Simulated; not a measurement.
# CeAg (Pm-3m): following an unstable mode, part 3 of 3

Aim: this structure of CeAg (Pm-3m) is to be tested for unstable modes, and one is followed downhill.

DFT PBEsol, scalar-relativistic, plane waves, PAW.

So far. Step 4 (The mode frozen in, largest atomic shift 0.45 Å): The run ends at a pressure of -3.37 GPa, with forces up to 0.21 eV/Å. Step 5 (Energy along the mode, all amplitudes (two of the runs …): The lowest of the steps tried is at 0.45 Å, 43.2 meV/atom below the parent; the bottom of the well need not coincide with a step.

In doubt: a part-filled 4f shell, where there is one, can sit in one of many states (steps 6, 7, 8), so energies may not be the lowest and differences between runs may mislead; derivatives with an open 4f shell can jump between states (steps 6, 7, 8), which bears on forces and vibrations.

## Step 6: Relaxing from the distorted cell (continued)

ELF in the ab plane at fractional z = 0.000, with atoms of Ce and Ag within 0.2 Å of it. It is the smooth field of the valence electrons, not physical close to the nuclei.

Values, 24 rows by 16 columns, each cell a mean:
```
0.67 0.64 0.56 0.46 0.34 0.24 0.21 0.23 0.24 0.23 0.21 0.24 0.34 0.46 0.56 0.64
0.81 0.76 0.65 0.54 0.41 0.27 0.20 0.21 0.22 0.21 0.20 0.27 0.41 0.54 0.65 0.76
0.86 0.81 0.68 0.56 0.43 0.29 0.21 0.20 0.21 0.20 0.21 0.29 0.43 0.56 0.68 0.81
0.77 0.73 0.63 0.53 0.40 0.27 0.21 0.20 0.21 0.20 0.21 0.27 0.40 0.53 0.63 0.73
0.61 0.59 0.53 0.44 0.33 0.24 0.21 0.21 0.21 0.21 0.21 0.24 0.33 0.44 0.53 0.59
0.44 0.43 0.38 0.31 0.25 0.22 0.22 0.21 0.20 0.21 0.22 0.22 0.25 0.31 0.38 0.43
0.30 0.29 0.27 0.25 0.23 0.22 0.19 0.16 0.15 0.16 0.19 0.22 0.23 0.25 0.27 0.29
0.26 0.26 0.25 0.23 0.21 0.17 0.14 0.12 0.11 0.12 0.14 0.17 0.21 0.23 0.25 0.26
0.28 0.27 0.24 0.20 0.17 0.17 0.18 0.20 0.21 0.20 0.18 0.17 0.17 0.20 0.24 0.27
0.23 0.22 0.19 0.19 0.25 0.37 0.49 0.56 0.59 0.56 0.49 0.37 0.25 0.19 0.19 0.22
0.15 0.15 0.18 0.30 0.52 0.71 0.82 0.86 0.87 0.86 0.82 0.71 0.52 0.30 0.18 0.15
0.11 0.13 0.24 0.49 0.74 0.86 0.89 0.87 0.86 0.87 0.89 0.86 0.74 0.49 0.24 0.13
0.10 0.14 0.33 0.65 0.84 0.88 0.82 0.62 0.50 0.62 0.82 0.88 0.84 0.65 0.33 0.14
0.10 0.16 0.42 0.74 0.86 0.86 0.62 0.16 0.06 0.16 0.62 0.86 0.86 0.74 0.42 0.16
0.11 0.18 0.44 0.76 0.86 0.86 0.57 0.09 0.02 0.09 0.57 0.86 0.86 0.76 0.44 0.18
0.13 0.18 0.39 0.68 0.83 0.86 0.76 0.51 0.36 0.51 0.76 0.86 0.83 0.68 0.39 0.18
0.14 0.17 0.28 0.51 0.72 0.82 0.84 0.82 0.80 0.82 0.84 0.82 0.72 0.51 0.28 0.17
0.18 0.18 0.21 0.31 0.49 0.66 0.77 0.82 0.84 0.82 0.77 0.66 0.49 0.31 0.21 0.18
0.24 0.22 0.19 0.20 0.27 0.39 0.52 0.61 0.64 0.61 0.52 0.39 0.27 0.20 0.19 0.22
0.30 0.28 0.24 0.20 0.19 0.20 0.23 0.28 0.30 0.28 0.23 0.20 0.19 0.20 0.24 0.28
0.27 0.27 0.26 0.25 0.23 0.20 0.19 0.19 0.19 0.19 0.19 0.20 0.23 0.25 0.26 0.27
0.23 0.23 0.23 0.24 0.25 0.25 0.24 0.24 0.24 0.24 0.24 0.25 0.25 0.24 0.23 0.23
0.31 0.30 0.27 0.24 0.23 0.24 0.26 0.28 0.28 0.28 0.26 0.24 0.23 0.24 0.27 0.30
0.48 0.46 0.41 0.33 0.25 0.22 0.24 0.27 0.27 0.27 0.24 0.22 0.25 0.33 0.41 0.46
```
Columns run along a (3.1 Å), rows up along b (5.7 Å). Atoms in or near the plane, at fractional coordinates: Ce at (0.50, 0.40), Ag at (0.00, 0.88).

Electrostatic potential energy in the ab plane at fractional z = 0.000, with atoms of Ce and Ag within 0.2 Å of it. With pseudopotentials it is smooth inside the atoms' cores, unlike the true potential.

Values in eV, 24 rows by 16 columns, each cell a mean:
```
-22 -21 -16  -9   0  11  17  19  19  19  17  11   0  -9 -16 -21
-28 -26 -22 -15  -5   7  16  18  19  18  16   7  -5 -15 -22 -26
-29 -28 -23 -16  -6   6  15  18  19  18  15   6  -6 -16 -23 -28
-27 -25 -21 -14  -4   8  16  18  19  18  16   8  -4 -14 -21 -25
-20 -18 -14  -7   3  13  17  19  19  19  17  13   3  -7 -14 -18
 -8  -6  -2   4  12  16  18  19  19  19  18  16  12   4  -2  -6
  6   7  10  13  16  17  18  18  18  18  18  17  16  13  10   7
 15  15  16  17  17  17  17  17  16  17  17  17  17  17  16  15
 18  18  17  17  16  15  14  13  12  13  14  15  16  17  17  18
 18  17  16  15  13   9   6   3   2   3   6   9  13  15  16  17
 16  16  14  11   5  -3  -9 -14 -16 -14  -9  -3   5  11  14  16
 15  14  11   5  -5 -15 -24 -30 -32 -30 -24 -15  -5   5  11  14
 14  12   8  -2 -14 -26 -37 -43 -44 -43 -37 -26 -14  -2   8  12
 13  11   6  -6 -19 -33 -45 -46 -46 -46 -45 -33 -19  -6   6  11
 13  11   6  -6 -20 -33 -45 -46 -46 -46 -45 -33 -20  -6   6  11
 14  13   8  -2 -15 -27 -38 -44 -44 -44 -38 -27 -15  -2   8  13
 15  14  11   4  -7 -17 -26 -32 -35 -32 -26 -17  -7   4  11  14
 17  16  14  10   4  -5 -12 -17 -18 -17 -12  -5   4  10  14  16
 18  18  17  15  12   7   3   0  -2   0   3   7  12  15  17  18
 19  19  18  17  16  15  13  12  12  12  13  15  16  17  18  19
 18  18  18  18  18  17  17  16  16  16  17  17  18  18  18  18
 14  14  16  17  18  18  18  18  18  18  18  18  18  17  16  14
  3   4   7  12  16  17  19  19  19  19  19  17  16  12   7   4
-11 -10  -5   1  10  16  18  19  19  19  18  16  10   1  -5 -10
```
Columns run along a (3.1 Å; values clipped at the 3rd and 97th percentile), rows up along b (5.7 Å). Atoms in or near the plane, at fractional coordinates: Ce at (0.50, 0.40), Ag at (0.00, 0.88).

The distorted start has space group P2/m; the relaxation ends in Pmma.

## Step 7: The new phase in its own primitive cell

The relaxed structure is symmetrised, reduced to its primitive cell and relaxed tightly, as its phonons need.

input.yaml

```yaml
crystal:
  lattice:
    - [4.8032748583, 0.0, 0.0]
    - [0.0, 3.090692116, 0.0]
    - [0.0, 0.0, 5.7048510463]
  atoms:
    - { symbol: Ce, position: [0.25, 0.5, 0.8545167506], spin: 0.29 }
    - { symbol: Ce, position: [0.75, 0.5, 0.1454832494], spin: 0.29 }
    - { symbol: Ag, position: [0.75, 0.0, 0.6343096822] }
    - { symbol: Ag, position: [0.25, 0.0, 0.3656903178] }
kpoints:
  mp_grid: { grid: [10, 14, 8] }
hamiltonian:
  xc: pbesol
scf:
  occupations: { method: gaussian, width: 0.15 }
output:
  forces: true
  stress: true
  eigenvalues: true
  populations: true
magnetization:
  spin_polarized: true
relax:
  adjacent_minimum: "off"
  f_tol: 0.001
  max_steps: 60
  cell: { stress_tol: 0.01 }
```

On the command line:

```
> dft run input.yaml --threads 8 --pin off --max-ram 14336MiB --backend cpu --events-out ev --progress --plain --runs-dir out
```

Numbers of over 12 decimals in the logs are rounded to 6 here.

What it wrote:

```text
[...]
Crystal: 4 atoms, lattice volume = 84.691 Å³
Basis set: ecut = 420 eV, 1669 PW (Γ), exchange–correlation on 72×48×80 points (8 copies of the dense FFT grid, shifted against one another)
Bands: 50, of which v1, the nominal top of the filled ones, is band 31 counted from 1 (30 counted from 0)
Symmetry: 8 space group operations
[...]
- { symbol: Ce, position: [0.75, 0.500000, 0.145161] }
    - { symbol: Ag, position: [0.75, 0.0, 0.634029] }
    - { symbol: Ag, position: [0.250000, 0.0, 0.365971] }
--- Löwdin populations: 4 sites ---
  site symbol       q [e]    m [muB]
     0     Ce     12.4110     0.2604
     1     Ce     12.4110     0.2604
     2     Ag     18.4593     0.0002
     3     Ag     18.4593     0.0002
  spilling = 0.004185 (of n_electrons = 62.000000)
[key lines of the parts left out:]
SCF converged after 7 iterations
Magnetization: 0.5261 μB (31.2631 up, 30.7369 down)
Free energy (F): -28014.607030 eV
Fermi energy:    17.229173 eV
P = ⅓ Tr σ = -0.0004 GPa (-0.004 kbar)
```

Wall time 1.8 min (8 threads of Arm Neoverse V2, shared host); peak memory 1.6 GiB; 14 min of CPU time.

Step by step:

| step | energy less that of the first step (eV) | largest force component (eV/Å) | pressure (GPa) | volume (Å³) |
| --- | --- | --- | --- | --- |
| 1 | 0.0000 | 0.0018 | -0.03 | 84.69 |
| 2 | 0.0000 | 0.0043 | 0.02 | 84.63 |
| 3 | 0.0000 | 0.0025 | 0.02 | 84.61 |
| 4 | 0.0000 | 0.0012 | -0.04 | 84.62 |
| 5 | -0.0001 | 0.0004 | 0.00 | 84.59 |
| 6* | 0.0000 | 0.0004 | 0.00 | 84.59 |

Relaxation steps marked * repeat the geometry before them on a plane-wave basis chosen anew for their cell, so energy and pressure can jump there.

The run keeps the 8 symmetry operations that it works with, so distortions that break them were not tested.

| conventional cell, symmetrised | before | after | change |
| --- | --- | --- | --- |
| a (Å) | 4.803 | 4.805 | +0.0 % |
| b (Å) | 3.091 | 3.083 | -0.2 % |
| c (Å) | 5.705 | 5.710 | +0.1 % |
| volume (Å³/atom) | 21.17 | 21.15 | -0.1 % |

Final coordinates:

```cif
data_structure
_symmetry_space_group_name_H-M 'P 1'
_symmetry_Int_Tables_number 1
_cell_length_a 4.8046
_cell_length_b 3.0833
_cell_length_c 5.7098
_cell_angle_alpha 90.000
_cell_angle_beta 90.000
_cell_angle_gamma 90.000
_cell_volume 84.59
loop_
_atom_site_label
_atom_site_type_symbol
_atom_site_fract_x
_atom_site_fract_y
_atom_site_fract_z
_atom_site_occupancy
Ce1 Ce 0.25000 0.50000 0.85484 1
Ce2 Ce 0.75000 0.50000 0.14516 1
Ag3 Ag 0.75000 0.00000 0.63403 1
Ag4 Ag 0.25000 0.00000 0.36597 1
```

This step gave:

```yaml
magnetization: 0.5261 μB
absolute_magnetization: 0.5286 μB
site_moments: 0.2183, 0.2183, 0.004144, 0.004144 μB
pressure: -4.32e-4 GPa
volume_per_atom: 21.15 Å³
```

The largest force component left is 0.39 meV/Å and the pressure is 0.000 GPa, within the tolerances set. The cell now holds 21.15 Å³/atom.

## Step 8: Modes of the new phase, k-mesh 10×14×8

A relaxed structure may still be a saddle point, so its zone-centre modes are computed. No field response is asked, since the mesh shows no gap.

input.yaml, the sections that differ from step 7:

```yaml
crystal:
  lattice:
    - [4.804607758, 0.0, 0.0]
    - [0.0, 3.0833171444, 0.0]
    - [0.0, 0.0, 5.7098440395]
  atoms:
    - { symbol: Ce, position: [0.25, 0.5, 0.8548386283], spin: 0.24 }
    - { symbol: Ce, position: [0.75, 0.5, 0.1451613717], spin: 0.24 }
    - { symbol: Ag, position: [0.75, 0.0, 0.6340289489] }
    - { symbol: Ag, position: [0.25, 0.0, 0.3659710511] }
output:
  eigenvalues: true
  populations: true
phonons:
  method: dfpt
# kpoints, hamiltonian, scf, magnetization: as in step 7
# relax: removed
```

What it wrote:

```text
[...]
zone centre: on kpoints.mp_grid the ground state, and the responses unless they are solved on pairs of k-points, stand on 240 of the mesh's 1120 k-points, reduced under 4 symmetry operations, with k and −k counted as one. Each operation leaves every solved displacement unchanged or reverses it
[...]
Crystal: 4 atoms, lattice volume = 84.586 Å³
Basis set: ecut = 420 eV, 1649 PW (Γ), exchange–correlation on 72×48×80 points (8 copies of the dense FFT grid, shifted against one another)
Bands: 50, of which v1, the nominal top of the filled ones, is band 31 counted from 1 (30 counted from 0)
Symmetry: 8 space group operations
[...]
k-points: 240 of 1120
[...]
Starting moments: Σ|m| = 0.48 μB on 2 of 4 sites
[...]
SCF 1 converged in 20 iterations: F = -28014.607030 eV  dr2 = 4.22e-9
[...]
k-points: 240 of 1120 (irreducible under 4 space group operations, time reversal used)
[...]
SCF iter   8: F=-28014.607030 eV  HF=-28014.607030 eV  |F-HF|=3.64e-12  |Δ(HF+E_count)|=  3.64e-12  Δρ=1.79e-8 (↑1.79e-8 ↓1.03e-8)  dr2=7.32e-13  dr2_m=1.24e-14  M=0.526 μB ∫|m|=0.528 μB  ethr=1.00e-12  ⟨swp⟩=4.0  Hψ=88975  notcnv=0
SCF 2 converged in 8 iterations: F = -28014.607030 eV  dr2 = 7.32e-13
DFPT response loops at Γ: preconditioner auto → Kerker (q_TF=auto, 2.591 Å⁻¹) (partly filled bands, converged f_vac=0.004); β = 1.00, the filter's whole step (`scf.mixing.beta` (0.30) is not read by the response loops under this deck's `scf.mixing.preconditioner`; to damp them name `kerker` or `kerker_dos`, under which they read `scf.mixing.beta`, and type it under 1.00, their step now; both keys bind the ground state too); Broyden in place of MSR1
SCF converged after 8 iterations
Magnetization: 0.5261 μB (31.2631 up, 30.7369 down)
Absolute magnetization: 0.5286 μB (∫|ρ↑−ρ↓|, with the PAW one-centre terms)
[...]
Per-site moments (μB) at R_I (Å): [(0.218302, 1.203979), (0.218302, 1.203979), (0.00414386, 1.174988), (0.00414386, 1.174988)]
Free energy (F): -28014.607030 eV
[...]
Internal energy: -28014.502770 eV  (E = F + TS)
E sigma→0 (E₀):  -28014.554900 eV
Entropy (-TS):   -0.104260 eV (-26.065 meV/atom)
Fermi energy:    17.229173 eV
[...]
--- Band table (eV; the first three rows and the last of 480) ---
  k-point 0 ↑: bands = [... 27 lower, 14.7270, 16.1069, 16.4388, 17.4029, 17.4324, 17.4689, 17.4797, 17.5545, ... 15 higher]
  k-point 1 ↑: bands = [... 27 lower, 14.6996, 16.0809, 16.5220, 17.3845, 17.4366, 17.4473, 17.4735, 17.5539, ... 15 higher]
  k-point 2 ↑: bands = [... 27 lower, 14.6065, 15.9912, 16.7665, 17.0401, 17.4239, 17.4479, 17.4877, 17.5451, ... 15 higher]
  k-point 239 ↓: bands = [... 27 lower, 15.0246, 16.9685, 16.9685, 17.2260, 17.2260, 17.6500, 17.6500, 17.8555, ... 15 higher]
--- Phonons (Γ-DFPT): 6 representative perturbations + reference, on 240 of 1120 k-points (Σ response iterations 18) ---
  k mesh reduced under 4 symmetry operations, with k and −k counted as one. Each operation leaves every solved displacement unchanged or reverses it
  ASR residual: 1.164e-4 → 0.000e0 eV/Å²; symmetrization residual: 3.472e-5 eV/Å²
  ASR residual per site (eV/Å²): 8.55e-5 8.55e-5 1.16e-4 1.16e-4
  Γ frequencies (cm⁻¹): 0.00 0.00 0.00 59.60 78.93 94.68 101.95 105.01 128.59 136.11 140.26 156.96
  non-analytic LO–TO correction: not included (Born effective charges unavailable; polar crystals: no LO–TO splitting at Γ)
--- Löwdin populations: 4 sites ---
  site symbol       q [e]    m [muB]
     0     Ce     12.4110     0.2604
     1     Ce     12.4110     0.2604
     2     Ag     18.4593     0.0002
     3     Ag     18.4593     0.0002
  spilling = 0.004185 (of n_electrons = 62.000000)
```

Wall time 3.3 min (8 threads); peak memory 4.7 GiB.

Numbers from this step:

```yaml
sum_rule_residual_before_enforcement: 1.16e-4 eV/Å²
point_group: mmm
highest_optical_mode_at_the_zone_centre_no_lo_to_term: 157.0 cm⁻¹
lowest_optical_zone_centre_mode: 59.6 cm⁻¹
```

Patterns of degenerate modes are one choice out of their space. The modes at Γ (shares of kinetic energy by element, %):

```csv
mode,frequency (cm⁻¹),symmetry,Ce %,Ag %
1,0.0,acoustic,56,44
2,0.0,acoustic,57,43
3,0.0,acoustic,57,43
4,59.6,B2g,84,16
5,78.9,B3g,6,94
6,94.7,B3g,94,6
7,102.0,Ag,64,36
8,105.0,B2u,44,56
9,128.6,B3u,44,56
10,136.1,Ag,36,64
11,140.3,B1u,44,56
12,157.0,B2g,16,84
```

Displacements in mode 4 (59.6 cm⁻¹), the largest set to 1:
```
Ce1 -1.00  0.00  0.00
Ce2  1.00  0.00  0.00
Ag3 -0.50  0.00  0.00
Ag4  0.50  0.00  0.00
```

Displacements in mode 8 (105.0 cm⁻¹), the largest set to 1:
```
Ce1  0.00 -0.77  0.00
Ce2  0.00 -0.77  0.00
Ag3  0.00  1.00  0.00
Ag4  0.00  1.00  0.00
```

Before it was imposed, the acoustic sum rule was missed by 1.2e-4 eV/Å². Small misses are needed for a sound result but don't prove that mesh and cutoff are converged. The lowest optical mode is real, 59.6 cm⁻¹.

## Step 9: The phases reached

The phases reached along the modes that were followed are set side by side.

Energies are those of the first relaxation, on the mesh of the frozen mode; space group, volume and gap are those of the last relaxation. Phases, by row:

| mode frozen in | space group | energy from parent (meV/atom) | volume (Å³/atom) | gap on mesh (eV) | lowest zone-centre optical mode (cm⁻¹) | largest shift (Å) |
| --- | --- | --- | --- | --- | --- | --- |
| parent | Pm-3m | 0 | 24.38 | 0 | – | – |
| q = (0, -0.5, -0.5), 51i cm⁻¹ | Pmma | -131.3 | 21.15 | 0 | 59.6 | 0.659 |
| q = (0, -0.5, -0.5), 51i cm⁻¹ | Cmmm | -110.8 | 22.2 | 0 | 33.1 | 0.506 |
| q = (0, -0.5, -0.5), 51i cm⁻¹ | Pmma | -131.2 | 21.15 | 0 | 59.6 | 0.66 |

## Step 10: Results

- unstable mode of the parent: q = (0, -0.5, -0.5), 51i cm⁻¹
- depth at the lowest point sampled: 43.2 meV/atom
- largest atomic shift at that point: 0.45 Å
- space group reached (within 0.01 Å): Pmma
- energy gained over the parent (first relaxation, on the mesh of the frozen mode): 131 meV/atom
- volume per atom, phase reached: 21.1 Å³
- lowest optical zone-centre mode, phase reached: 59.6 cm⁻¹
- highest optical mode at the zone centre (no LO-TO term), phase reached: 157 cm⁻¹

What this shows: Along this mode the structure falls into Pmma, 131 meV/atom below the parent. At the parent's cell the well is 43.23 meV/atom deep on the steps tried, with its lowest point at a shift of 0.45 Å. Relaxing atoms and cell changes the gain by +88.02 meV/atom against the lowest step (energies at zero smearing). Most of the total comes from this relaxation. The new phase has no imaginary mode at the zone centre of its cell; other wavevectors were not checked. Of the 3 patterns followed to their end from this parent, this one reaches the lowest energy. Each path keeps the symmetry of its pattern, so a lower phase may lie along a pattern not tried. The ferromagnetic order comes from parallel starting moments and need not be the ground state. With no gap, or one that is small against the smearing, the frequencies hang on the k mesh and the smearing, most of all near Kohn anomalies. The 4f shell is treated without a U, so valence and screening may be off. Spin-orbit coupling is left out, which can matter for the heavy elements here.

[Logs are printed without paths, hosts, clocks, repeated set-up lines and the standing remarks that a program may print on its own settings, such as how far it seeks lower states.]

[Hosts, paths, dates, database ids (printed as entryN), source tags and the programs' standing remarks are cut or masked in the printed files.]
